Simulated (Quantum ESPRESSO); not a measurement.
# SrCl2 (Fm-3m): phonons by level of theory, part 2 of 5

Wanted: the same phonon run on SrCl2 (Fm-3m) at several levels.

Quantum ESPRESSO 7.5; DFT LDA, scalar-relativistic, plane waves, PseudoDojo norm-conserving pseudopotentials.

So far. Step 2 (A probe with smearing): A gap of 4.9 eV opens on this mesh, so the crystal is taken as an insulator; the start stands at -2.9 GPa. Step 4 (Ground state): The cell stands at -0.0030 GPa, close enough for phonons.

### Step 5. Linear response at Γ

At q = 0 one unit cell holds all displacements; symmetry groups them into irreducible representations that are solved one by one. The response to a field gives ε∞ and the Born charges, which polar modes need.

ph.in

```
phonons
 &inputph
    prefix='x',
    outdir='./tmp',
    fildyn='g.dyn',
    tr2_ph=1.0d-18,
    epsil=.true.,
 /
0.000000000000 0.000000000000 0.000000000000
```

Started as:

```sh
$ OMP_NUM_THREADS=1 mpirun -n 4 ph.x -nk 4 -in ph.in > ph.out
```

The program printed:

```text
[banners, grids, parts of the stress and lines that vanish by symmetry left out]
[banner, memory and clock lines left out]
Program PHONON v.7.5

     ./tmp/x.save/

     IMPORTANT: XC functional enforced from input :
     Exchange-correlation= PW
                           (   1   4   0   0   0   0   0)
     Any further DFT definition will be discarded
     Please, verify this is what you really want

     G-vector sticks info

     Reading collected, re-writing distributed wavefunctions in ./tmp/

     Number and degeneracy of irreps per q-point
       N         xq(1)         xq(2)         xq(3)   N irreps
       1   0.000000000   0.000000000   0.000000000       3
        3   3   3

     Calculation of q =    0.0000000   0.0000000   0.0000000

     phonons

     bravais-lattice index     =            0
     lattice parameter (alat)  =       9.0849  a.u.
     unit-cell volume          =     530.2128 (a.u.)^3
     number of atoms/cell      =            3
     number of atomic types    =            2
     kinetic-energy cut-off    =      68.0000  Ry
     charge density cut-off    =     272.0000  Ry
     convergence threshold     =      1.0E-18
     beta                      =       0.7000
     number of iterations used =            4
     Exchange-correlation= PW
                           (   1   4   0   0   0   0   0)

     celldm(1)=    9.08493  celldm(2)=    0.00000  celldm(3)=    0.00000
     celldm(4)=    0.00000  celldm(5)=    0.00000  celldm(6)=    0.00000

     crystal axes: (cart. coord. in units of alat)
               a(1) = (  0.0000  0.7071  0.7071 )
               a(2) = (  0.7071  0.0000  0.7071 )
               a(3) = (  0.7071  0.7071  0.0000 )

     reciprocal axes: (cart. coord. in units 2 pi/alat)
               b(1) = ( -0.7071  0.7071  0.7071 )
               b(2) = (  0.7071 -0.7071  0.7071 )
               b(3) = (  0.7071  0.7071 -0.7071 )

     Atoms inside the unit cell:

     Cartesian axes

     site n.  atom      mass           positions (alat units)
        1  Sr     87.6200   tau(    1) = (    0.00000    0.00000    0.00000  )
        2  Cl     35.4500   tau(    2) = (    0.35355    0.35355    0.35355  )
        3  Cl     35.4500   tau(    3) = (    1.06066    1.06066    1.06066  )

     Computing dynamical matrix for
                    q = (   0.0000000   0.0000000   0.0000000 )

     49 Sym.Ops. (with q -> -q+G )

     G cutoff =  568.6600  (  39957 G-vectors)     FFT grid: ( 48, 48, 48)
     number of k points=    16
                       cart. coord. in units 2pi/alat
        k(    1) = (   0.0000000   0.0000000   0.0000000), wk =   0.0092593
        k(    2) = (   0.1178511   0.1178511  -0.1178511), wk =   0.0740741
        k(    3) = (   0.2357023   0.2357023  -0.2357023), wk =   0.0740741
        [... further k-points left out ...]

     PseudoPot. # 1 for Sr read from file:
     ./pseudo/Sr.upf
     Pseudo is Norm-conserving + core correction, Zval = 10.0
     Using radial grid of 1812 points,  6 beta functions with:
                l(1) =   0
                l(2) =   0
                l(3) =   1
                l(4) =   1
                l(5) =   2
                l(6) =   2

     PseudoPot. # 2 for Cl read from file:
     ./pseudo/Cl.upf
     Pseudo is Norm-conserving + core correction, Zval =  7.0
     Using radial grid of 1016 points,  6 beta functions with:
                l(1) =   0
                l(2) =   0
                l(3) =   1
                l(4) =   1
                l(5) =   2
                l(6) =   2

     Mode symmetry, O_h (m-3m)  point group:

     Electric field:
     Dielectric constant
     Born effective charges as d Force / d E

     Atomic displacements:
     There are    3 irreducible representations

     Representation     1      3 modes -  To be done

     Representation     2      3 modes -  To be done

     Representation     3      3 modes -  To be done

     Alpha used in Ewald sum =   2.6000

     Electric Fields Calculation

      iter #   1   av.it.:   6.6
      thresh= 1.000E-02 alpha_mix =  0.700 |ddv_scf|^2 =  9.637E-08

      iter #   2   av.it.:  12.5
      thresh= 3.104E-05 alpha_mix =  0.700 |ddv_scf|^2 =  1.156E-08

      iter #   3   av.it.:  12.3
      thresh= 1.075E-05 alpha_mix =  0.700 |ddv_scf|^2 =  1.531E-10

      iter #   4   av.it.:  12.4
      thresh= 1.237E-06 alpha_mix =  0.700 |ddv_scf|^2 =  8.757E-12

      iter #   5   av.it.:  12.3
      thresh= 2.959E-07 alpha_mix =  0.700 |ddv_scf|^2 =  2.191E-13

      iter #   6   av.it.:  11.8
      thresh= 4.681E-08 alpha_mix =  0.700 |ddv_scf|^2 =  2.320E-16

      iter #   7   av.it.:  12.5
      thresh= 1.523E-09 alpha_mix =  0.700 |ddv_scf|^2 =  8.922E-18

      iter #   8   av.it.:  12.6
      thresh= 2.987E-10 alpha_mix =  0.700 |ddv_scf|^2 =  3.627E-20

     End of electric fields calculation

          Dielectric constant in cartesian axis

          (       3.131718076       0.000000000       0.000000000 )
          (       0.000000000       3.131718076      -0.000000000 )
          (       0.000000000      -0.000000000       3.131718076 )

          Effective charges (d Force / dE) in cartesian axis without acoustic sum rule applied (asr)

           atom    1  Sr    Mean Z*:        2.48849
      Ex  (        2.48849       -0.00000        0.00000 )
      Ey  (       -0.00000        2.48849        0.00000 )
      Ez  (        0.00000        0.00000        2.48849 )
           atom    2  Cl    Mean Z*:       -1.24507
      Ex  (       -1.24507       -0.00000       -0.00000 )
      Ey  (       -0.00000       -1.24507       -0.00000 )
      Ez  (       -0.00000       -0.00000       -1.24507 )
           atom    3  Cl    Mean Z*:       -1.24507
      Ex  (       -1.24507       -0.00000       -0.00000 )
      Ey  (       -0.00000       -1.24507       -0.00000 )
      Ez  (       -0.00000       -0.00000       -1.24507 )

          Effective charges Sum: Mean:       -0.00166
             -0.00166       -0.00000       -0.00000
             -0.00000       -0.00166       -0.00000
             -0.00000       -0.00000       -0.00166

          Effective charges (d Force / dE) in cartesian axis with asr applied:
           atom    1  Sr    Mean Z*:        2.48904
      E*x (        2.48904        0.00000        0.00000 )
      E*y (        0.00000        2.48904        0.00000 )
      E*z (        0.00000        0.00000        2.48904 )
           atom    2  Cl    Mean Z*:       -1.24452
      E*x (       -1.24452        0.00000       -0.00000 )
      E*y (       -0.00000       -1.24452       -0.00000 )
      E*z (       -0.00000       -0.00000       -1.24452 )
           atom    3  Cl    Mean Z*:       -1.24452
      E*x (       -1.24452       -0.00000       -0.00000 )
      E*y (       -0.00000       -1.24452       -0.00000 )
      E*z (       -0.00000       -0.00000       -1.24452 )

     Representation #   1 modes #   1   2   3

     Self-consistent Calculation

      iter #   1   av.it.:   6.5
      thresh= 1.000E-02 alpha_mix =  0.700 |ddv_scf|^2 =  3.002E-07

      iter #   2   av.it.:  12.5
      thresh= 5.479E-05 alpha_mix =  0.700 |ddv_scf|^2 =  8.227E-08

      iter #   3   av.it.:  11.8
      thresh= 2.868E-05 alpha_mix =  0.700 |ddv_scf|^2 =  2.294E-10

      iter #   4   av.it.:  11.8
      thresh= 1.515E-06 alpha_mix =  0.700 |ddv_scf|^2 =  3.010E-12

      iter #   5   av.it.:  12.0
      thresh= 1.735E-07 alpha_mix =  0.700 |ddv_scf|^2 =  1.026E-14

      iter #   6   av.it.:  12.1
      thresh= 1.013E-08 alpha_mix =  0.700 |ddv_scf|^2 =  2.196E-17

[...]
End of self-consistent calculation

     Convergence has been achieved

     Representation #   2 modes #   4   5   6

     Self-consistent Calculation

[...]
End of self-consistent calculation

     Convergence has been achieved

     Representation #   3 modes #   7   8   9

     Self-consistent Calculation

[...]
iter #   2   av.it.:  12.7
      thresh= 5.415E-05 alpha_mix =  0.700 |ddv_scf|^2 =  3.663E-08

      iter #   3   av.it.:  12.7
      thresh= 1.914E-05 alpha_mix =  0.700 |ddv_scf|^2 =  3.443E-10

      iter #   4   av.it.:  12.7
      thresh= 1.856E-06 alpha_mix =  0.700 |ddv_scf|^2 =  1.191E-11

      iter #   5   av.it.:  12.8
      thresh= 3.452E-07 alpha_mix =  0.700 |ddv_scf|^2 =  2.559E-13

      iter #   6   av.it.:  12.8
      thresh= 5.059E-08 alpha_mix =  0.700 |ddv_scf|^2 =  6.369E-16

      iter #   7   av.it.:  12.8
      thresh= 2.524E-09 alpha_mix =  0.700 |ddv_scf|^2 =  1.024E-17

      iter #   8   av.it.:  12.7
      thresh= 3.201E-10 alpha_mix =  0.700 |ddv_scf|^2 =  1.818E-19

     End of self-consistent calculation

     Convergence has been achieved

     Number of q in the star =    1
     List of q in the star:
          1   0.000000000   0.000000000   0.000000000

          Dielectric constant in cartesian axis

          (       3.131718076       0.000000000       0.000000000 )
          (       0.000000000       3.131718076      -0.000000000 )
          (       0.000000000      -0.000000000       3.131718076 )

          Effective charges (d Force / dE) in cartesian axis without acoustic sum rule applied (asr)

           atom    1  Sr    Mean Z*:        2.48849
      Ex  (        2.48849       -0.00000        0.00000 )
      Ey  (       -0.00000        2.48849        0.00000 )
      Ez  (        0.00000        0.00000        2.48849 )
           atom    2  Cl    Mean Z*:       -1.24507
      Ex  (       -1.24507       -0.00000       -0.00000 )
      Ey  (       -0.00000       -1.24507       -0.00000 )
      Ez  (       -0.00000       -0.00000       -1.24507 )
           atom    3  Cl    Mean Z*:       -1.24507
      Ex  (       -1.24507       -0.00000       -0.00000 )
      Ey  (       -0.00000       -1.24507       -0.00000 )
      Ez  (       -0.00000       -0.00000       -1.24507 )

          Effective charges Sum: Mean:       -0.00166
             -0.00166       -0.00000       -0.00000
             -0.00000       -0.00166       -0.00000
             -0.00000       -0.00000       -0.00166

          Effective charges (d Force / dE) in cartesian axis with asr applied:
           atom    1  Sr    Mean Z*:        2.48904
      E*x (        2.48904        0.00000        0.00000 )
      E*y (        0.00000        2.48904        0.00000 )
      E*z (        0.00000        0.00000        2.48904 )
           atom    2  Cl    Mean Z*:       -1.24452
      E*x (       -1.24452        0.00000       -0.00000 )
      E*y (       -0.00000       -1.24452       -0.00000 )
      E*z (       -0.00000       -0.00000       -1.24452 )
           atom    3  Cl    Mean Z*:       -1.24452
      E*x (       -1.24452       -0.00000       -0.00000 )
      E*y (       -0.00000       -1.24452       -0.00000 )
      E*z (       -0.00000       -0.00000       -1.24452 )

     Diagonalizing the dynamical matrix

     q = (    0.000000000   0.000000000   0.000000000 )

 **************************************************************************
     freq (    1) =       0.011513 [THz] =       0.384017 [cm-1]
     freq (    2) =       0.011513 [THz] =       0.384017 [cm-1]
     freq (    3) =       0.011513 [THz] =       0.384017 [cm-1]
     freq (    4) =       4.657865 [THz] =     155.369658 [cm-1]
     freq (    5) =       4.657865 [THz] =     155.369658 [cm-1]
     freq (    6) =       4.657865 [THz] =     155.369658 [cm-1]
     freq (    7) =       5.743537 [THz] =     191.583768 [cm-1]
     freq (    8) =       5.743537 [THz] =     191.583768 [cm-1]
     freq (    9) =       5.743537 [THz] =     191.583768 [cm-1]
 **************************************************************************

     Mode symmetry, O_h (m-3m)  point group:

     freq (   1-   3) =          0.4  [cm-1]   --> T_1u G_15  G_4- I
     freq (   4-   6) =        155.4  [cm-1]   --> T_1u G_15  G_4- I
     freq (   7-   9) =        191.6  [cm-1]   --> T_2g G_25' G_5+ R
```

The job ended after 5.1 min (4 MPI ranks of Intel Xeon at 2.50GHz (Skylake/Cascade Lake), shared host; 21 min of CPU time).

This step gave:

```
miss of the charge sum rule                                       : 0.001650 e
largest acoustic frequency at the zone centre before the sum rule : 0.38 cm⁻¹
highest optical zone-centre mode (no LO-TO term)                  : 191.6 cm⁻¹
lowest optical zone-centre mode                                   : 155.4 cm⁻¹
mean high-frequency dielectric constant                           : 3.132
largest Born charge in size (third of the trace)                  : 2.489 e
```

Born charge (rows field, columns displacement), before the sum rule (e), principal values of the symmetric part by kind of site:

```
atom  atoms with these values    low  middle   high   mean
 Sr1                        1   2.49    2.49   2.49   2.49
 Cl2                        2  -1.25   -1.25  -1.25  -1.25
```

In full for Cl2:

```
-1.25  0.00  0.00
 0.00 -1.25  0.00
 0.00  0.00 -1.25
```

High-frequency dielectric tensor:

```
3.13 0.00 0.00
0.00 3.13 0.00
0.00 0.00 3.13
```

The acoustic modes at Γ come out as far as 0.4 cm⁻¹ from zero, where they should vanish, a small numerical error; the Born charges miss their sum rule by 0.0016 e, which is good.

### Step 6. Modes with the sum rule

A rigid shift of the crystal must cost nothing, but grids and finite bases break this; the acoustic sum rule is imposed before the matrix is diagonalised again. With Born charges the intensities follow, and the static dielectric tensor.

dynmat.in

```
 &input
    fildyn='g.dyn',
    asr='simple',
    fileig='dynmat.eig',
    lperm=.true.,
 /
```

Started as:

```sh
$ dynmat.x -in dynmat.in > dynmat.out
```

The program printed:

```text
[banner, memory and clock lines left out]
Program DYNMAT v.7.5

     Reading Dynamical Matrix from file g.dyn
     ...Force constants read
     ...epsilon and Z* read
     A direction for q was not specified:TO-LO splitting will be absent

     Polarizability (A^3 units)
     multiply by 0.584600 for Clausius-Mossotti correction
        13.328262    0.000000    0.000000
         0.000000   13.328262   -0.000000
         0.000000   -0.000000   13.328262

     IR activities are in (D/A)^2/amu units

# mode   [cm-1]    [THz]      IR
    1     -0.00   -0.0000    0.0000
    2      0.00    0.0000    0.0000
    3      0.00    0.0000    0.0000
    4    155.37    4.6578    3.6473
    5    155.37    4.6578    3.6473
    6    155.37    4.6578    3.6473
    7    191.58    5.7435    0.0000
    8    191.58    5.7435    0.0000
    9    191.58    5.7435    0.0000

Electronic dielectric permittivity tensor (relative, adimensional)
         3.131718    0.000000    0.000000
         0.000000    3.131718   -0.000000
         0.000000   -0.000000    3.131718

 ... with zone-center polar mode contributions
         7.233176    0.000000    0.000000
         0.000000    7.233176    0.000000
         0.000000    0.000000    7.233176

[end of the log left out, with the tail of the file of modes that dynmat.x writes under the same name]
```

Wall time 0.65 s (1 thread).

Read from the output:

```
mean static dielectric constant : 7.233
```

Unit eigenvectors of the mass-weighted matrix after the sum rule; no LO-TO term. Modes at Γ, with each element's share of the kinetic energy:

```csv
mode,frequency (cm⁻¹),symmetry,Sr %,Cl %
1,0.0,acoustic,55,45
2,0.0,acoustic,55,45
3,0.0,acoustic,55,45
4,155.4,T1u,45,55
5,155.4,T1u,45,55
6,155.4,T1u,45,55
7,191.6,T2g,0,100
8,191.6,T2g,0,100
9,191.6,T2g,0,100
```

Displacements in mode 4 (155.4 cm⁻¹), the largest set to 1:
```
Sr1  0.02  0.67  0.81
Cl2 -0.03 -0.83 -1.00
Cl3 -0.03 -0.83 -1.00
```

Displacements in mode 8 (191.6 cm⁻¹), the largest set to 1:
```
Sr1  0.00  0.00  0.00
Cl2 -0.19 -0.18  1.00
Cl3  0.19  0.18 -1.00
```

Degenerate modes summed, no LO-TO term. Lines of the infrared spectrum (strongest = 100):

```csv
position (cm⁻¹),lines merged,label,"IR intensity, relative"
155,3,T1u,100
192,3,T2g,0.0
```

Static dielectric tensor (ions relaxed, fixed cell):

```
7.23 0.00 0.00
0.00 7.23 0.00
0.00 0.00 7.23
```

The rule moves no optical mode by more than 0.1 cm⁻¹.

### Step 7. Modes along a direction of q (1 0 0)

A longitudinal polar mode sets up a macroscopic field that stiffens it; the term hangs on the direction from which q goes to zero.

dynmat.in

```
 &input
    fildyn='g.dyn',
    asr='simple',
    fileig='dynmat.eig',
    q(1)=1.0,
    q(2)=0.0,
    q(3)=0.0,
 /
```

Started as:

```sh
$ dynmat.x -in dynmat.in > dynmat.out
```

The program printed:

```text
[banner, memory and clock lines left out]
Program DYNMAT v.7.5

     Reading Dynamical Matrix from file g.dyn
     ...Force constants read
     ...epsilon and Z* read

     Polarizability (A^3 units)
     multiply by 0.584600 for Clausius-Mossotti correction
        13.328262    0.000000    0.000000
         0.000000   13.328262   -0.000000
         0.000000   -0.000000   13.328262

     IR activities are in (D/A)^2/amu units

# mode   [cm-1]    [THz]      IR
    1     -0.00   -0.0000    0.0000
    2     -0.00   -0.0000    0.0000
    3      0.00    0.0000    0.0000
    4    155.37    4.6578    3.6473
    5    155.37    4.6578    3.6473
    6    191.58    5.7435    0.0000
    7    191.58    5.7435    0.0000
    8    191.58    5.7435    0.0000
    9    236.12    7.0788    3.6473

[end of the log left out, with the tail of the file of modes that dynmat.x writes under the same name]
```

Run time: 0.66 s. Hardware: 1 thread.

This step gave:

```yaml
highest_mode_moved_by_the_lo_to_term: 236.1 cm⁻¹
```

Zone-centre frequencies as printed; negative means imaginary. Modes:

```
mode  frequency (cm⁻¹)
   1                 0
   2                 0
   3                 0
   4             155.4
   5             155.4
   6             191.6
   7             191.6
   8             191.6
   9             236.1
```

The field moves one mode, from 155 to 236 cm⁻¹; the others stay.

(Part 2 of 5 ends here.)

[Host names and launcher messages were left out of these logs when they were recorded.]

[Logs are printed without paths, hosts, clocks, repeated set-up lines and the standing remarks that a program may print on its own settings, such as how far it seeks lower states.]

[Hosts, paths, dates, database ids (printed as entryN), source tags and the programs' standing remarks are cut or masked in the printed files.]
